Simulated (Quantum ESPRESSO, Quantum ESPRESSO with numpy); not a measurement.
# Strain and the band edges of AgCl (Chlorargyrite)

Wanted: volume and shear deformation potentials of AgCl (Chlorargyrite), with elastic constants from the same runs.

Method: DFT LDA, scalar-relativistic, plane waves, PseudoDojo norm-conserving pseudopotentials, in Quantum ESPRESSO 7.5.

This is a report of a sequence of runs, with most program output left out.

The database entry behind the starting cell differs from later determinations by our own check (an axis about 1.4 % short against later determinations), so it need not match the best structure at ambient conditions.

## Step 1: Starting point

It takes space group Fm-3m (No. 225, cubic). The conventional cell has a = 5.470 Å, b = 5.470 Å, c = 5.470 Å, α = 90.00°, β = 90.00°, γ = 90.00°. Nearest to Ag lie 6 Cl at 2.73 Å. Nearest to Cl lie 6 Ag at 2.73 Å. Farther neighbours and most contacts between anions are not listed.

## Step 2: Ground state

The self-consistent density of the unstrained cell, on which its band runs build.

The input, scf.in:

```
&CONTROL
  calculation = 'scf'
  prefix      = 'x'
  outdir      = './tmp'
  pseudo_dir  = './pseudo'
  tprnfor     = .true.
  tstress     = .true.
/
&SYSTEM
  ibrav       = 0
  nat         = 2
  ntyp        = 2
  ecutwfc     = 86.0
  occupations = 'fixed'
  nbnd        = 15
/
&ELECTRONS
  conv_thr         = 1.0d-12
  mixing_beta      = 0.7
  electron_maxstep = 100
/
ATOMIC_SPECIES
 Ag    107.8682  Ag.upf
 Cl     35.4500  Cl.upf
CELL_PARAMETERS angstrom
     0.000000000    2.735000000    2.735000000
     2.735000000    0.000000000    2.735000000
     2.735000000    2.735000000    0.000000000
ATOMIC_POSITIONS crystal
 Ag     0.000000000   0.000000000   0.000000000
 Cl     0.500000000   0.500000000   0.500000000
K_POINTS automatic
 8 8 8 0 0 0
```

Command:

```console
$ OMP_NUM_THREADS=1 mpirun -n 8 pw.x -nk 8 -in scf.in > scf.out
```

It took 5 s on 8 MPI ranks of Arm Neoverse V2, shared host; peak memory 0.08 GiB.

Numbers from this step:

| Quantity | Value |
| --- | --- |
| free energy | -4664.3528 eV |
| energy per atom | -2332.1764 eV |
| volume per atom | 20.46 Å³ |
| pressure | -3.786 GPa |
| gap on the ground-state mesh | 0.6127 eV |

At this level the gap is 0.61 eV on the k-mesh of the self-consistent run, which can miss the band edges.

## Step 3: Effective masses

The curvature is taken from levels at small steps around each extremum, in 13 directions and at two step lengths.

The input, bands.in:

```
&CONTROL
  verbosity = 'high'
  calculation = 'bands'
  prefix      = 'x'
  outdir      = './tmp'
  pseudo_dir  = './pseudo'
/
&SYSTEM
  nbnd = 21
  ibrav       = 0
  nat         = 2
  ntyp        = 2
  ecutwfc     = 86.0
  occupations = 'fixed'
/
&ELECTRONS
  diago_full_acc = .true.
  diago_thr_init = 1.0d-9
  conv_thr         = 1.0d-12
  mixing_beta      = 0.7
  electron_maxstep = 100
/
ATOMIC_SPECIES
 Ag    107.8682  Ag.upf
 Cl     35.4500  Cl.upf
CELL_PARAMETERS angstrom
     0.000000000    2.735000000    2.735000000
     2.735000000    0.000000000    2.735000000
     2.735000000    2.735000000    0.000000000
ATOMIC_POSITIONS crystal
 Ag     0.000000000   0.000000000   0.000000000
 Cl     0.500000000   0.500000000   0.500000000
K_POINTS crystal
 106
   0.000000000  0.000000000  0.000000000 1
   0.000000000  0.003482310  0.003482310 1
   0.003482310  0.000000000  0.003482310 1
   0.003482310  0.003482310  0.000000000 1
   0.002462365  0.002462365  0.004924730 1
  -0.002462365  0.002462365  0.000000000 1
   0.002462365  0.004924730  0.002462365 1
  -0.002462365  0.000000000  0.002462365 1
      [... 98 more points cut here ...]
```

Command:

```console
$ OMP_NUM_THREADS=1 mpirun -n 8 pw.x -nk 8 -in bands.in > bands.out
```

Wall time 10 s (8 MPI ranks); peak memory 0.08 GiB.

Numbers from this step:

| Property | Result |
| --- | --- |
| gap | 0.6126 eV |
| least direct gap at the extrema | 3.087 eV |

Principal masses from central differences at 0.008 and 0.03 1/Å; none where several bands meet, where no mass tensor could be fitted or where the gap at the point is too small for a parabola; 0.04 and 0.08 1/Å away from Γ, extrapolated to zero step, since the plane-wave count jumps with k. Band extrema:

```
      band  point  k1  k2   k3  valleys in the zone  degeneracy  E - E_VBM (eV)  direct gap there (eV)  m1 (m_e)  m2 (m_e)  m3 (m_e)  DOS mass of one valley (m_e)  conductivity mass (m_e)  non-parabolicity (1/eV)
conduction      Γ   0   0    0                    1           1          0.6126                  3.087     0.246     0.246     0.246                         0.246                    0.246                        -
   valence      L   0   0  0.5                    4           2               0                  3.841         -         -         -                             -                        -                        -
```

The refined gap is 0.613 eV, within a few meV of the value on the ground-state mesh.

## Step 4: Ground state of the strained cell: uniform, +1 %

Uniform scaling of the cell gives the volume potentials and the stiffness against it.

The cell differs from the one that the last finished run ended in (a 3.868 → 3.907 Å, b 3.868 → 3.907 Å, c 3.868 → 3.907 Å).

scf.in, as its differences from that of step 2:

```diff
@@ -17,3 +17,3 @@
 &ELECTRONS
-  conv_thr         = 1.0d-12
+  conv_thr         = 1.0d-10
   mixing_beta      = 0.7
@@ -25,5 +25,5 @@
 CELL_PARAMETERS angstrom
-     0.000000000    2.735000000    2.735000000
-     2.735000000    0.000000000    2.735000000
-     2.735000000    2.735000000    0.000000000
+     0.000000000    2.762350000    2.762350000
+     2.762350000    0.000000000    2.762350000
+     2.762350000    2.762350000    0.000000000
 ATOMIC_POSITIONS crystal
```

Command:

```console
$ OMP_NUM_THREADS=1 mpirun -n 8 pw.x -nk 8 -in scf.in > scf.out
```

It took 5 s on 8 MPI ranks; peak memory 0.33 GiB.

The run ends at a pressure of -5.13 GPa.

## Step 5: Strained cell: uniform, +1 %

The levels at the band extrema in this cell.

The input, bands.in:

```
&CONTROL
  verbosity = 'high'
  calculation = 'bands'
  prefix      = 'x'
  outdir      = './tmp'
  pseudo_dir  = './pseudo'
/
&SYSTEM
  nbnd = 20
  ibrav       = 0
  nat         = 2
  ntyp        = 2
  ecutwfc     = 86.0
  occupations = 'fixed'
/
&ELECTRONS
  diago_full_acc = .true.
  diago_thr_init = 1.0d-9
  conv_thr         = 1.0d-10
  mixing_beta      = 0.7
  electron_maxstep = 100
/
ATOMIC_SPECIES
 Ag    107.8682  Ag.upf
 Cl     35.4500  Cl.upf
CELL_PARAMETERS angstrom
     0.000000000    2.762350000    2.762350000
     2.762350000    0.000000000    2.762350000
     2.762350000    2.762350000    0.000000000
ATOMIC_POSITIONS crystal
 Ag     0.000000000   0.000000000   0.000000000
 Cl     0.500000000   0.500000000   0.500000000
K_POINTS crystal
 5
   0.000000000  0.000000000  0.000000000 1
   0.000000000  0.500000000  0.000000000 1
   0.500000000  0.000000000  0.000000000 1
   0.000000000  0.000000000  0.500000000 1
   0.500000000  0.500000000  0.500000000 1
```

Command:

```console
$ OMP_NUM_THREADS=1 mpirun -n 8 pw.x -nk 8 -in bands.in > bands.out
```

It took 1.4 s on 8 MPI ranks; peak memory 0.33 GiB.

From the highest filled level of the list; bands 1 to 13 are filled. Levels at the listed points:

| k1 | k2 | k3 | band 11 (eV) | band 12 (eV) | band 13 (eV) | band 14 (eV) | band 15 (eV) | band 16 (eV) |
| --- | --- | --- | --- | --- | --- | --- | --- | --- |
| 0 | 0 | 0 | -2.35 | -2.35 | -2.35 | 0.6133 | 10.56 | 10.56 |
| 0 | 0.5 | 0 | -1.849 | 0 | 0 | 3.922 | 6.372 | 7.354 |
| 0.5 | 0 | 0 | -1.849 | 0 | 0 | 3.922 | 6.372 | 7.354 |
| 0 | 0 | 0.5 | -1.849 | 0 | 0 | 3.922 | 6.372 | 7.354 |
| 0.5 | 0.5 | 0.5 | -1.849 | 0 | 0 | 3.922 | 6.372 | 7.354 |

## Step 6: Ground state of the strained cell: uniform, -1 %

The same strain reversed: the difference of the two runs gives the linear term.

The cell differs from the one that the last finished run ended in (a 3.907 → 3.829 Å, b 3.907 → 3.829 Å, c 3.907 → 3.829 Å).

scf.in, as its differences from that of step 4:

```diff
@@ -25,5 +25,5 @@
 CELL_PARAMETERS angstrom
-     0.000000000    2.762350000    2.762350000
-     2.762350000    0.000000000    2.762350000
-     2.762350000    2.762350000    0.000000000
+     0.000000000    2.707650000    2.707650000
+     2.707650000    0.000000000    2.707650000
+     2.707650000    2.707650000    0.000000000
 ATOMIC_POSITIONS crystal
```

Command:

```console
$ OMP_NUM_THREADS=1 mpirun -n 8 pw.x -nk 8 -in scf.in > scf.out
```

Elapsed: 5 s, on 8 MPI ranks; peak memory 0.33 GiB.

The run ends at a pressure of -2.17 GPa.

## Step 7: Strained cell: uniform, -1 %

bands.in, as its differences from that of step 5:

```diff
@@ -26,5 +26,5 @@
 CELL_PARAMETERS angstrom
-     0.000000000    2.762350000    2.762350000
-     2.762350000    0.000000000    2.762350000
-     2.762350000    2.762350000    0.000000000
+     0.000000000    2.707650000    2.707650000
+     2.707650000    0.000000000    2.707650000
+     2.707650000    2.707650000    0.000000000
 ATOMIC_POSITIONS crystal
```

Command:

```console
$ OMP_NUM_THREADS=1 mpirun -n 8 pw.x -nk 8 -in bands.in > bands.out
```

The job ended after 1.6 s (8 MPI ranks; peak memory 0.33 GiB).

From the highest filled level of the list; bands 1 to 13 are filled. Levels at the listed points:

| k1 | k2 | k3 | band 11 (eV) | band 12 (eV) | band 13 (eV) | band 14 (eV) | band 15 (eV) | band 16 (eV) |
| --- | --- | --- | --- | --- | --- | --- | --- | --- |
| 0 | 0 | 0 | -2.603 | -2.603 | -2.603 | 0.6165 | 10.53 | 10.53 |
| 0 | 0.5 | 0 | -2.024 | 0 | 0 | 3.756 | 6.717 | 7.232 |
| 0.5 | 0 | 0 | -2.024 | 0 | 0 | 3.756 | 6.717 | 7.232 |
| 0 | 0 | 0.5 | -2.024 | 0 | 0 | 3.756 | 6.717 | 7.232 |
| 0.5 | 0.5 | 0.5 | -2.024 | 0 | 0 | 3.756 | 6.717 | 7.232 |

## Step 8: Ground state of the strained cell: along z, +1 %

A stretch along z lowers the symmetry: it can split degenerate edges and shift valleys on the z axis against those on x and y.

The cell differs from the one that the last finished run ended in (a 3.829 → 3.887 Å, b 3.829 → 3.887 Å, c 3.829 → 3.868 Å, γ 60.0 → 59.7°).

scf.in, as its differences from that of step 6:

```diff
@@ -25,5 +25,5 @@
 CELL_PARAMETERS angstrom
-     0.000000000    2.707650000    2.707650000
-     2.707650000    0.000000000    2.707650000
-     2.707650000    2.707650000    0.000000000
+     0.000000000    2.735000000    2.762350000
+     2.735000000    0.000000000    2.762350000
+     2.735000000    2.735000000    0.000000000
 ATOMIC_POSITIONS crystal
```

Command:

```console
$ OMP_NUM_THREADS=1 mpirun -n 8 pw.x -nk 8 -in scf.in > scf.out
```

Run time: 9.2 s. Hardware: 8 MPI ranks; peak memory 0.33 GiB; 73 s of CPU time.

The run ends at a pressure of -4.25 GPa.

## Step 9: Strained cell: along z, +1 %

bands.in, as its differences from that of step 7:

```diff
@@ -26,5 +26,5 @@
 CELL_PARAMETERS angstrom
-     0.000000000    2.707650000    2.707650000
-     2.707650000    0.000000000    2.707650000
-     2.707650000    2.707650000    0.000000000
+     0.000000000    2.735000000    2.762350000
+     2.735000000    0.000000000    2.762350000
+     2.735000000    2.735000000    0.000000000
 ATOMIC_POSITIONS crystal
```

Command:

```console
$ OMP_NUM_THREADS=1 mpirun -n 8 pw.x -nk 8 -in bands.in > bands.out
```

Elapsed: 1.6 s, on 8 MPI ranks; peak memory 0.33 GiB; 11 s of CPU time.

From the highest filled level of the list; bands 1 to 13 are filled. Levels at the listed points:

| k1 | k2 | k3 | band 11 (eV) | band 12 (eV) | band 13 (eV) | band 14 (eV) | band 15 (eV) | band 16 (eV) |
| --- | --- | --- | --- | --- | --- | --- | --- | --- |
| 0 | 0 | 0 | -2.478 | -2.478 | -2.442 | 0.5809 | 10.5 | 10.53 |
| 0 | 0.5 | 0 | -1.937 | -0.0645 | 0 | 3.836 | 6.453 | 7.235 |
| 0.5 | 0 | 0 | -1.937 | -0.0645 | 0 | 3.836 | 6.453 | 7.235 |
| 0 | 0 | 0.5 | -1.937 | -0.0645 | 0 | 3.836 | 6.453 | 7.235 |
| 0.5 | 0.5 | 0.5 | -1.937 | -0.0645 | 0 | 3.836 | 6.453 | 7.235 |

## Step 10: Ground state of the strained cell: along z, -1 %

The opposite sign, so that central differences cancel the even orders.

The cell differs from the one that the last finished run ended in (a 3.887 → 3.849 Å, b 3.887 → 3.849 Å, α 60.2 → 59.8°, β 60.2 → 59.8°, γ 59.7 → 60.3°).

scf.in, as its differences from that of step 8:

```diff
@@ -25,4 +25,4 @@
 CELL_PARAMETERS angstrom
-     0.000000000    2.735000000    2.762350000
-     2.735000000    0.000000000    2.762350000
+     0.000000000    2.735000000    2.707650000
+     2.735000000    0.000000000    2.707650000
      2.735000000    2.735000000    0.000000000
```

Command:

```console
$ OMP_NUM_THREADS=1 mpirun -n 8 pw.x -nk 8 -in scf.in > scf.out
```

Run time: 9.2 s. Hardware: 8 MPI ranks; peak memory 0.33 GiB.

The run ends at a pressure of -3.27 GPa.

## Step 11: Strained cell: along z, -1 %

bands.in, as its differences from that of step 9:

```diff
@@ -26,4 +26,4 @@
 CELL_PARAMETERS angstrom
-     0.000000000    2.735000000    2.762350000
-     2.735000000    0.000000000    2.762350000
+     0.000000000    2.735000000    2.707650000
+     2.735000000    0.000000000    2.707650000
      2.735000000    2.735000000    0.000000000
```

Command:

```console
$ OMP_NUM_THREADS=1 mpirun -n 8 pw.x -nk 8 -in bands.in > bands.out
```

Wall time 1.6 s (8 MPI ranks); peak memory 0.33 GiB; 11 s of CPU time.

From the highest filled level of the list; bands 1 to 13 are filled. Levels at the listed points:

```csv
k1,k2,k3,band 11 (eV),band 12 (eV),band 13 (eV),band 14 (eV),band 15 (eV),band 16 (eV)
0,0,0,-2.576,-2.538,-2.538,0.5813,10.5,10.5
0,0.5,0,-1.996,-0.0659,0,3.78,6.567,7.191
0.5,0,0,-1.996,-0.0659,0,3.78,6.567,7.191
0,0,0.5,-1.996,-0.0659,0,3.78,6.567,7.191
0.5,0.5,0.5,-1.996,-0.0659,0,3.78,6.567,7.191
```

## Step 12: Ground state of the strained cell: shear along [111], +1 %

A shear along [111] gives the trigonal potential and C44.

The cell differs from the one that the last finished run ended in (a 3.849 → 3.907 Å, b 3.849 → 3.907 Å, c 3.868 → 3.907 Å, α 59.8 → 58.7°, β 59.8 → 58.7°, γ 60.3 → 58.7°).

scf.in, as its differences from that of step 10:

```diff
@@ -25,5 +25,5 @@
 CELL_PARAMETERS angstrom
-     0.000000000    2.735000000    2.707650000
-     2.735000000    0.000000000    2.707650000
-     2.735000000    2.735000000    0.000000000
+     0.054700000    2.762350000    2.762350000
+     2.762350000    0.054700000    2.762350000
+     2.762350000    2.762350000    0.054700000
 ATOMIC_POSITIONS crystal
```

Command:

```console
$ OMP_NUM_THREADS=1 mpirun -n 8 pw.x -nk 8 -in scf.in > scf.out
```

The job ended after 9.7 s (8 MPI ranks; peak memory 0.33 GiB; 76 s of CPU time).

The run ends at a pressure of -3.80 GPa.

## Step 13: Strained cell: shear along [111], +1 %

bands.in, as its differences from that of step 11:

```diff
@@ -26,5 +26,5 @@
 CELL_PARAMETERS angstrom
-     0.000000000    2.735000000    2.707650000
-     2.735000000    0.000000000    2.707650000
-     2.735000000    2.735000000    0.000000000
+     0.054700000    2.762350000    2.762350000
+     2.762350000    0.054700000    2.762350000
+     2.762350000    2.762350000    0.054700000
 ATOMIC_POSITIONS crystal
```

Command:

```console
$ OMP_NUM_THREADS=1 mpirun -n 8 pw.x -nk 8 -in bands.in > bands.out
```

Run time: 1.4 s. Hardware: 8 MPI ranks; peak memory 0.33 GiB; 10 s of CPU time.

From the highest filled level of the list; bands 1 to 13 are filled. Levels at the listed points:

| k1 | k2 | k3 | band 11 (eV) | band 12 (eV) | band 13 (eV) | band 14 (eV) | band 15 (eV) | band 16 (eV) |
| --- | --- | --- | --- | --- | --- | --- | --- | --- |
| 0 | 0 | 0 | -2.6 | -2.451 | -2.451 | 0.5816 | 10.29 | 10.64 |
| 0 | 0.5 | 0 | -1.94 | -0.0438 | 0 | 3.774 | 6.553 | 7.093 |
| 0.5 | 0 | 0 | -1.94 | -0.0438 | 0 | 3.774 | 6.553 | 7.093 |
| 0 | 0 | 0.5 | -1.94 | -0.0438 | 0 | 3.774 | 6.553 | 7.093 |
| 0.5 | 0.5 | 0.5 | -2.014 | -0.0538 | -0.0538 | 3.924 | 6.375 | 7.47 |

## Step 14: Ground state of the strained cell: shear along [111], -1 %

The cell differs from the one that the last finished run ended in (a 3.907 → 3.830 Å, b 3.907 → 3.830 Å, c 3.907 → 3.830 Å, α 58.7 → 61.3°, β 58.7 → 61.3°, γ 58.7 → 61.3°).

scf.in, as its differences from that of step 12:

```diff
@@ -25,5 +25,5 @@
 CELL_PARAMETERS angstrom
-     0.054700000    2.762350000    2.762350000
-     2.762350000    0.054700000    2.762350000
-     2.762350000    2.762350000    0.054700000
+    -0.054700000    2.707650000    2.707650000
+     2.707650000   -0.054700000    2.707650000
+     2.707650000    2.707650000   -0.054700000
 ATOMIC_POSITIONS crystal
```

Command:

```console
$ OMP_NUM_THREADS=1 mpirun -n 8 pw.x -nk 8 -in scf.in > scf.out
```

Run time: 9.6 s. Hardware: 8 MPI ranks; peak memory 0.33 GiB.

The run ends at a pressure of -3.80 GPa.

## Step 15: Strained cell: shear along [111], -1 %

bands.in, as its differences from that of step 13:

```diff
@@ -26,5 +26,5 @@
 CELL_PARAMETERS angstrom
-     0.054700000    2.762350000    2.762350000
-     2.762350000    0.054700000    2.762350000
-     2.762350000    2.762350000    0.054700000
+    -0.054700000    2.707650000    2.707650000
+     2.707650000   -0.054700000    2.707650000
+     2.707650000    2.707650000   -0.054700000
 ATOMIC_POSITIONS crystal
```

Command:

```console
$ OMP_NUM_THREADS=1 mpirun -n 8 pw.x -nk 8 -in bands.in > bands.out
```

Elapsed: 1.5 s, on 8 MPI ranks; peak memory 0.33 GiB.

From the highest filled level of the list; bands 1 to 13 are filled. Levels at the listed points:

```
 k1   k2   k3  band 11 (eV)  band 12 (eV)  band 13 (eV)  band 14 (eV)  band 15 (eV)  band 16 (eV)
  0    0    0        -2.541        -2.541        -2.401        0.5878         10.41         10.41
  0  0.5    0        -1.966       -0.0542       -0.0093         3.852          6.47         7.224
0.5    0    0        -1.966       -0.0542       -0.0093         3.852          6.47         7.224
  0    0  0.5        -1.966       -0.0542       -0.0093         3.852          6.47         7.224
0.5  0.5  0.5        -1.907             0             0         3.715         6.649         7.075
```

## Step 16: Deformation potentials

Levels of different cells share no zero. Differences between bands need none; single edges are taken against the potential at the nuclei and a deep semicore band.

This step: DFT LDA, scalar-relativistic, plane waves, PseudoDojo norm-conserving pseudopotentials (Quantum ESPRESSO with numpy post-processing).

This step gave:

```
bulk modulus                            : 49.3 GPa
conduction volume potential             : -3.5 eV, from the deepest semicore band
valence volume potential                : -3.446 eV, from the deepest semicore band
C11                                     : 61.4 GPa
C12                                     : 43 GPa
C44                                     : 7.1 GPa
effective acoustic potentials           : 3.5 eV, electrons, as the scattering model takes them: the volume part, with a shear part where a uniaxial potential or b and d were obtained; below cubic symmetry the r.m.s. over the strain directions that were run, each counted once
volume deformation potential of the gap : -0.054 eV, dE_gap/dlnV
pressure coefficient of the gap         : 1.1 meV/GPa
```

Central differences at +-0.01; hydro per unit volume strain; trig: xy = yz = xz; mean over a degenerate set; potential at the nuclei: smooth potential under a Gaussian of 0.2 Å, mean over atoms; neither reference gives absolute potentials. Deformation, by row:

```csv
strain,band,point,kx (Å⁻¹),ky (Å⁻¹),kz (Å⁻¹),"dE/d(strain), from the electrostatic potential at the nuclei (eV)",the same from the deepest semicore band (eV),lowest branch less the mean (eV),highest branch less the mean (eV)
hydro,conduction,Γ,0,0,0,-3.788,-3.5,-,-
hydro,valence,L,-0.574,0.574,-0.574,-3.734,-3.446,0,0
zz,conduction,Γ,0,0,0,-3.789,-3.501,-,-
zz,valence,L,-0.574,0.574,-0.574,-3.733,-3.445,-3.26,3.26
trig,conduction,Γ,0,0,0,0,-0.001,-,-
trig,valence,L,-0.574,0.574,-0.574,0.8,0.799,-2.215,2.215
trig,valence,L,-0.574,-0.574,-0.574,-2.383,-2.384,0,0
```

One per cent more volume, by uniform scaling, moves the gap of 0.61 eV by -1 meV.

## Step 17: What came out

| Property | Result |
| --- | --- |
| bulk modulus | 49.3 GPa |
| conduction volume potential | -3.5 eV, from the deepest semicore band |
| valence volume potential | -3.446 eV, from the deepest semicore band |
| C11 | 61.4 GPa |
| C12 | 43 GPa |
| C44 | 7.1 GPa |
| effective acoustic potentials | 3.5 eV, electrons, as the scattering model takes them: the volume part, with a shear part where a uniaxial potential or b and d were obtained; below cubic symmetry the r.m.s. over the strain directions that were run, each counted once |
| volume deformation potential of the gap | -0.054 eV, dE_gap/dlnV |
| pressure coefficient of the gap | 1.1 meV/GPa |

The gap changes by -0.05 eV per unit of uniform volume strain, and by 1 meV per GPa of hydrostatic pressure. The gap hardly moves with uniform scaling of the cell. Differences between bands need no reference. Shifts of a single edge depend on the reference, and neither one used here is absolute. Spin–orbit coupling is left out, which can shift and split bands of the heavier elements.

[Launcher and loader lines and one remark on files are left out of these logs.]

[Logs are printed without paths, hosts, clocks, repeated set-up lines and the standing remarks that a program may print on its own settings, such as how far it seeks lower states.]

[Hosts, paths, dates, database ids (printed as entryN), source tags and the programs' standing remarks are cut or masked in the printed files.]
